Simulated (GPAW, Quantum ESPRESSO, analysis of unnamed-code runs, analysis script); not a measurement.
# AlN (P6_3mc):C_N, transition levels from a 72-atom cell (Quantum ESPRESSO)

Aim: transition levels and formation energies of C_N in AlN (P6_3mc), from a cell of 72 host atoms with 1 N taken out and 1 C put in.

Method: Quantum ESPRESSO plane-wave DFT, PBEsol, GBRV 1.5 PBEsol potentials, in Quantum ESPRESSO 7.5.

### Step 1. The structure

The cell holds 72 atoms: 36 Al, 35 N and 1 C. Cell: a = 9.345 Å, b = 9.345 Å, c = 9.978 Å, α = 90.0°, β = 90.0°, γ = 120.0°. It derives from AlN (space group P6_3mc). Nearest the centre at fractional (0.556, 0.444, 0.440): C35 at 0.00 Å, Al58 at 1.89 Å, Al26 at 1.89 Å, Al34 at 1.89 Å, Al33 at 1.90 Å, N60 at 3.08 Å, N64 at 3.08 Å, N28 at 3.08 Å.

Coordinates:

```xyz
72
Lattice="9.3450 0.0000 0.0000 -4.6725 8.0930 0.0000 0.0000 0.0000 9.9778" Properties=species:S:1:pos:R:3 pbc="T T T"
Al    1.5575    0.8992    2.4901
Al    0.0000    1.7984    4.9845
N     1.5575    0.8992    4.3946
N     0.0000    1.7984    1.9002
Al    1.5575    0.8992    7.4790
Al    0.0000    1.7984    9.9734
N     1.5575    0.8992    9.3835
N     0.0000    1.7984    6.8891
Al    0.0000    3.5969    2.4901
Al   -1.5575    4.4961    4.9845
N     0.0000    3.5969    4.3946
N    -1.5575    4.4961    1.9002
Al    0.0000    3.5969    7.4790
Al   -1.5575    4.4961    9.9734
N     0.0000    3.5969    9.3835
N    -1.5575    4.4961    6.8891
Al   -1.5575    6.2945    2.4901
Al   -3.1150    7.1938    4.9845
N    -1.5575    6.2945    4.3946
N    -3.1150    7.1938    1.9002
Al   -1.5575    6.2945    7.4790
Al   -3.1150    7.1938    9.9734
N    -1.5575    6.2945    9.3835
N    -3.1150    7.1938    6.8891
Al    4.6725    0.8992    2.4901
Al    3.1150    1.7984    4.9845
N     4.6725    0.8992    4.3946
N     3.1150    1.7984    1.9002
Al    4.6725    0.8992    7.4790
Al    3.1150    1.7984    9.9734
N     4.6725    0.8992    9.3835
N     3.1150    1.7984    6.8891
Al    3.1150    3.5969    2.4901
Al    1.5575    4.4961    4.9845
C     3.1150    3.5969    4.3946
N     1.5575    4.4961    1.9002
Al    3.1150    3.5969    7.4790
Al    1.5575    4.4961    9.9734
N     3.1150    3.5969    9.3835
N     1.5575    4.4961    6.8891
Al    1.5575    6.2945    2.4901
Al    0.0000    7.1938    4.9845
N     1.5575    6.2945    4.3946
N     0.0000    7.1938    1.9002
Al    1.5575    6.2945    7.4790
Al    0.0000    7.1938    9.9734
N     1.5575    6.2945    9.3835
N     0.0000    7.1938    6.8891
Al    7.7875    0.8992    2.4901
Al    6.2300    1.7984    4.9845
N     7.7875    0.8992    4.3946
N     6.2300    1.7984    1.9002
Al    7.7875    0.8992    7.4790
Al    6.2300    1.7984    9.9734
N     7.7875    0.8992    9.3835
N     6.2300    1.7984    6.8891
Al    6.2300    3.5969    2.4901
Al    4.6725    4.4961    4.9845
N     6.2300    3.5969    4.3946
N     4.6725    4.4961    1.9002
Al    6.2300    3.5969    7.4790
Al    4.6725    4.4961    9.9734
N     6.2300    3.5969    9.3835
N     4.6725    4.4961    6.8891
Al    4.6725    6.2945    2.4901
Al    3.1150    7.1938    4.9845
N     4.6725    6.2945    4.3946
N     3.1150    7.1938    1.9002
Al    4.6725    6.2945    7.4790
Al    3.1150    7.1938    9.9734
N     4.6725    6.2945    9.3835
N     3.1150    7.1938    6.8891
```

Screening for the image-charge correction: ε∞ = (4.51, 4.51, 4.73) along x, y and z, ε0 = (8.19, 8.19, 9.69) along x, y and z, from a response run on this crystal (DFPT, PBEsol, ph.x of Quantum ESPRESSO) at that run's own cell.

The cell's shortest repeat is 9.3 Å.

### Step 2. Quantum ESPRESSO: the charge states

Each charge needs its own total energy at its own relaxed structure. The first state starts from small random displacements of the atoms near the defect, and the others from the structure of a charge already relaxed. A uniform background keeps charged cells neutral.

Method: Quantum ESPRESSO plane-wave DFT, PBEsol, GBRV 1.5 PBEsol potentials. One state in full; the table below says how the others differ.

pw.in

```
&CONTROL
  calculation = 'relax'
  prefix = 'pwscf'
  outdir = './tmp'
  pseudo_dir = './pseudo'
  tprnfor = .true.
  disk_io = 'low'
  nstep = 70
  forc_conv_thr = 0.00097
  etot_conv_thr = 0.0001
/
&SYSTEM
  ibrav = 0
  nat = 72
  ntyp = 3
  ecutwfc = 40
  ecutrho = 324
  nbnd = 148
  occupations = 'fixed'
  tot_charge = -1
  nosym = .true.
/
&ELECTRONS
  conv_thr = 7d-08
  electron_maxstep = 100
  mixing_beta = 0.5
/
&IONS
  ion_dynamics = 'bfgs'
/
ATOMIC_SPECIES
Al    26.9815 al_pbesol_v1.uspp.F.UPF
N     14.0070 n_pbesol_v1.2.uspp.F.UPF
C     12.0110 c_pbesol_v1.2.uspp.F.UPF
CELL_PARAMETERS angstrom
   9.3449669907   -0.0000000009    0.0000000000
  -4.6724836458    8.0929788935    0.0000000000
   0.0000000000    0.0000000000    9.9778323650
ATOMIC_POSITIONS crystal
Al     0.2222222234    0.1111111100    0.2495607639
Al     0.1111111100    0.2222222234    0.4995607639
N      0.2245843048    0.1167293052    0.4383970225
[... 22 atom lines left out ...]
Al     0.4472395147    0.2204581133    0.4962136136
[... 5 atom lines left out ...]
N      0.4448357219    0.2269763478    0.6878347961
Al     0.5497215697    0.4414251744    0.2512072568
Al     0.4489760564    0.5605581851    0.4973177283
C      0.5506307712    0.4446771535    0.4387707018
N      0.4458369121    0.5584095286    0.1948835196
Al     0.5603505868    0.4449178452    0.7469650675
[... 2 atom lines left out ...]
N      0.4449979051    0.5505170242    0.6907968588
[... 17 atom lines left out ...]
Al     0.7820135382    0.5598705347    0.4965485389
[... 1 atom line left out ...]
N      0.7743401102    0.5579857049    0.1919349280
[... 6 atom lines left out ...]
N      0.8868398793    0.7719762362    0.4389121140
[... 4 atom lines left out ...]
N      0.7777777767    0.8888888900    0.6904392361
K_POINTS crystal
1
0.25 0.25 0.25 1.0
```

pp_potential.in

```
&INPUTPP
  prefix = 'pwscf'
  outdir = './tmp'
  filplot = 'potential.dat'
  plot_num = 11
/
&PLOT
  nfile = 1
  filepp(1) = 'potential.dat'
  iflag = 3
  output_format = 6
  fileout = 'potential.cube'
/
```

Command:

```sh
$ OMP_NUM_THREADS=1 mpirun -n 4 pw.x -in pw.in > pw.out
$ OMP_NUM_THREADS=1 mpirun -n 4 pp.x -in pp_potential.in > pp_potential.out
```

Output:

```text
[shortened: banners, details of potentials and solvers, and blank lines are left out]
     bravais-lattice index     =            0
     lattice parameter (alat)  =      17.6594  a.u.
     unit-cell volume          =    5092.3587 (a.u.)^3
     number of atoms/cell      =           72
     number of atomic types    =            3
     number of electrons       =       288.00
     number of Kohn-Sham states=          148
     kinetic-energy cutoff     =      40.0000  Ry
     charge density cutoff     =     324.0000  Ry
     scf convergence threshold =      7.0E-08
     mixing beta               =       0.5000
     number of iterations used =            8  plain     mixing
     energy convergence thresh.=      1.0E-04
     force convergence thresh. =      9.7E-04
     Exchange-correlation= SLA  PW   PSX  PSC
                           (   1   4  10   8   0   0   0)
     nstep                     =           70
     crystal axes: (cart. coord. in units of alat)
               a(1) = (   1.000000  -0.000000   0.000000 )
               a(2) = (  -0.500000   0.866025   0.000000 )
               a(3) = (   0.000000   0.000000   1.067723 )
     PseudoPot. # 1 for Al read from file:
     al_pbesol_v1.uspp.F.UPF
     Pseudo is Ultrasoft + core correction, Zval =  3.0
[...]
PseudoPot. # 2 for N  read from file:
     n_pbesol_v1.2.uspp.F.UPF
     Pseudo is Ultrasoft + core correction, Zval =  5.0
     PseudoPot. # 3 for C  read from file:
     c_pbesol_v1.2.uspp.F.UPF
     Pseudo is Ultrasoft + core correction, Zval =  4.0
     atomic species   valence    mass     pseudopotential
     Al                3.00    26.98150     Al( 1.00)
[...]
Total force =     0.003069     Total SCF correction =     0.000052
[...]
number of scf cycles    =  10
     number of bfgs steps    =   9
     energy             old  =    -961.5029456316 Ry
     energy             new  =    -961.5029719324 Ry
     CASE: energy            _new < energy            _old
     new trust radius        =       0.0017011401 bohr
[...]
ATOMIC_POSITIONS (crystal)
Al               0.2236207451        0.1118640355        0.2500647711
[...]
Self-consistent Calculation
     iteration #  1     ecut=    40.00 Ry     beta= 0.50
     total energy              =    -961.50298226 Ry
     estimated scf accuracy    <       0.00000687 Ry
     iteration #  2     ecut=    40.00 Ry     beta= 0.50
[...]
total energy              =    -961.50298344 Ry
     estimated scf accuracy    <          3.0E-09 Ry
     iteration #  6     ecut=    40.00 Ry     beta= 0.50
[...]
k = 0.2500 0.4330 0.2341 ( 21770 PWs)   bands (ev):
    -7.9260  -7.6303  -7.5419  -7.4528  -7.1992  -7.0659  -6.7579  -6.7320
[...]
highest occupied, lowest unoccupied level (ev):     7.6211   12.0736
!    total energy              =    -961.50298344 Ry
     estimated scf accuracy    <          3.1E-10 Ry
[...]
convergence has been achieved in   6 iterations
     Forces acting on atoms (cartesian axes, Ry/au):
     atom    1 type  1   force =     0.00011820   -0.00013015   -0.00001524
[...]
Total force =     0.002031     Total SCF correction =     0.000040
[...]
bfgs converged in  11 scf cycles and  10 bfgs steps
[...]
End of BFGS Geometry Optimization
     Final energy             =    -961.5029834423 Ry
[...]
ATOMIC_POSITIONS (crystal)
Al               0.2236207451        0.1118640355        0.2500647711
[...]
JOB DONE.
```

Elapsed: 8.8 min, on 4 MPI ranks of Arm Neoverse V1, shared host; peak memory 1.8 GiB.

The runs, on 4 MPI ranks of Arm Neoverse V1, shared host:

```
charge  moment held (μB)                k-points  occupations    outcome  force calls  largest force component (eV/Å)     time
    −1           no spin  one point at (¼, ¼, ¼)        fixed  converged           11                           0.013  8.8 min
     0                 1  one point at (¼, ¼, ¼)        fixed  converged            9                           0.021   16 min
```

### Step 3. Corrections and levels

A charged cell interacts with its periodic copies and the background. The energy of a point charge, screened by the host's static dielectric constant, removes the leading part. The potential at far atoms (Gaussian weight of 0.7 Å), less the host's and less the model's, gives a shift, which enters times the charge.

The host is the defect-free supercell at the same k-points; band edges come from the unit cell, dense mesh. Chemical potentials: Al (fcc), C (diamond) and N (N2 molecule), in the same program.

Quantum ESPRESSO, by state, in eV:

```
charge  moment (μB)  energy over the host, electrons at the valence top  point-charge term  shift at far sites  its spread  correction
    −1            0                                             122.947              0.261               0.002       0.032       0.259
     0            1                                             122.329              0.000              -0.037       0.025       0.000
```

Potentials at atomic sites for charge −1, some of the atoms:

```
atom  distance from the model charge, at the starting site (Å)  potential less the host's (eV)  point-charge model (eV)
Al33                                                     1.890                           0.566                    0.422
 N40                                                     3.113                           0.010                    0.064
 N28                                                     3.118                           0.118                    0.064
 N11                                                     3.142                           0.057                    0.048
Al57                                                     3.639                          -0.022                   -0.008
 Al9                                                     3.641                          -0.022                   -0.008
 N52                                                     4.377                          -0.058                   -0.064
Al69                                                     4.389                          -0.100                   -0.064
Al62                                                     4.775                          -0.041                   -0.063
 N48                                                     5.372                          -0.114                   -0.086
 N24                                                     5.373                          -0.113                   -0.086
 Al6                                                     5.679                          -0.139                   -0.111
 N71                                                     5.883                          -0.116                   -0.104
Al21                                                     6.215                          -0.139                   -0.110
 N23                                                     7.347                          -0.130                   -0.130
```

Levels between the charges obtained, the lowest state of each, in eV from the valence top:

```
 level  corrected  uncorrected
(0/−1)      0.877        0.618
```

Limit set by the element alone; other compounds of these elements are not counted. Chemical potentials from the elements' reference states: Al 0.00 eV, N -2.98 eV, C 0.00 eV. Formation energy by charge state (Al-rich; gap 4.08 eV):

```
charge  at valence top (eV)  at conduction bottom (eV)  correction included (eV)
     0                 2.15                       2.15                      0.00
    −1                 3.03                      -1.05                      0.26
```

```json
{"Fermi level (eV)": "0.00", "lowest formation energy (eV)": "2.15"}
{"Fermi level (eV)": "0.37", "lowest formation energy (eV)": "2.15"}
{"Fermi level (eV)": "0.74", "lowest formation energy (eV)": "2.15"}
{"Fermi level (eV)": "1.11", "lowest formation energy (eV)": "1.92"}
{"Fermi level (eV)": "1.48", "lowest formation energy (eV)": "1.55"}
{"Fermi level (eV)": "1.85", "lowest formation energy (eV)": "1.18"}
{"Fermi level (eV)": "2.22", "lowest formation energy (eV)": "0.80"}
{"Fermi level (eV)": "2.59", "lowest formation energy (eV)": "0.43"}
{"Fermi level (eV)": "2.96", "lowest formation energy (eV)": "0.06"}
{"Fermi level (eV)": "3.33", "lowest formation energy (eV)": "-0.31"}
{"Fermi level (eV)": "3.71", "lowest formation energy (eV)": "-0.68"}
{"Fermi level (eV)": "4.08", "lowest formation energy (eV)": "-1.05"}
```

Limit set by the element alone; other compounds of these elements are not counted. Chemical potentials from the elements' reference states: N 0.00 eV, Al -2.98 eV, C 0.00 eV. Formation energies (N-rich), with the Fermi level at the valence top and at the conduction bottom (gap 4.08 eV):

```
charge  at valence top (eV)  at conduction bottom (eV)  correction included (eV)
     0                 5.13                       5.13                      0.00
    −1                 6.01                       1.94                      0.26
```

```json
{"Fermi level (eV)": "0.00", "lowest formation energy (eV)": "5.13"}
{"Fermi level (eV)": "0.37", "lowest formation energy (eV)": "5.13"}
{"Fermi level (eV)": "0.74", "lowest formation energy (eV)": "5.13"}
{"Fermi level (eV)": "1.11", "lowest formation energy (eV)": "4.90"}
{"Fermi level (eV)": "1.48", "lowest formation energy (eV)": "4.53"}
{"Fermi level (eV)": "1.85", "lowest formation energy (eV)": "4.16"}
{"Fermi level (eV)": "2.22", "lowest formation energy (eV)": "3.79"}
{"Fermi level (eV)": "2.59", "lowest formation energy (eV)": "3.42"}
{"Fermi level (eV)": "2.96", "lowest formation energy (eV)": "3.05"}
{"Fermi level (eV)": "3.33", "lowest formation energy (eV)": "2.68"}
{"Fermi level (eV)": "3.71", "lowest formation energy (eV)": "2.31"}
{"Fermi level (eV)": "4.08", "lowest formation energy (eV)": "1.94"}
```

### Step 4. What came out

```yaml
gap_of_the_host: 4.08 eV
level_0_minus_1: 0.88 eV above the valence top
formation_energy_at_charge_0_fermi_level_at_the_valence_top_the_exchanged_atoms_from_their_elements: 5.13 eV
formation_energy_at_charge_minus_1_fermi_level_at_the_valence_top_the_exchanged_atoms_from_their_elements: 6.01 eV
```

**Reading.** With Quantum ESPRESSO, C_N has (0/−1) at 0.88 eV above the valence top, in a gap of 4.08 eV (charges −1 to 0 were run). The largest correction, 0.259 eV at charge −1, is 0.261 eV from the point charge and -0.002 eV from the shift. At this k-point the host supercell misses the unit cell's energy on a dense mesh by 0.016 eV an atom, so the levels may move on a mesh. At charge 0, the highest that was run, a filled one-electron level stands about 0.3 eV above the valence top, so further levels may lie in the gap at charges that weren't run. Under Al-rich conditions the lowest formation energy of the charges run is negative for Fermi levels from 3.03 to 4.08 eV. The foreign element is taken from its own standard phase; compounds that it forms with the host's elements would lower its chemical potential, for oxides and fluorides by several eV, and raise these energies as much. The elemental reference is the N2 molecule, taken at 0 K, with no correction of the binding and no zero-point energy. Keep in mind: one k-point off the zone centre stands for the whole zone; PBEsol makes the gap too small and tends to spread out bound carriers.

[Logs are printed without paths, hosts, clocks, repeated set-up lines and the standing remarks that a program may print on its own settings, such as how far it seeks lower states.]

[Hosts, paths, dates, database ids (printed as entryN), source tags and the programs' standing remarks are cut or masked in the printed files.]

[Where a table of states has a column of steps, it counts the stored structures, which are thinned; the runs took as many ionic steps or more.]

[For some hosts the program warned that the k-mesh of the response run may be too coarse for force constants and the static dielectric constant; such warnings are not shown here.]
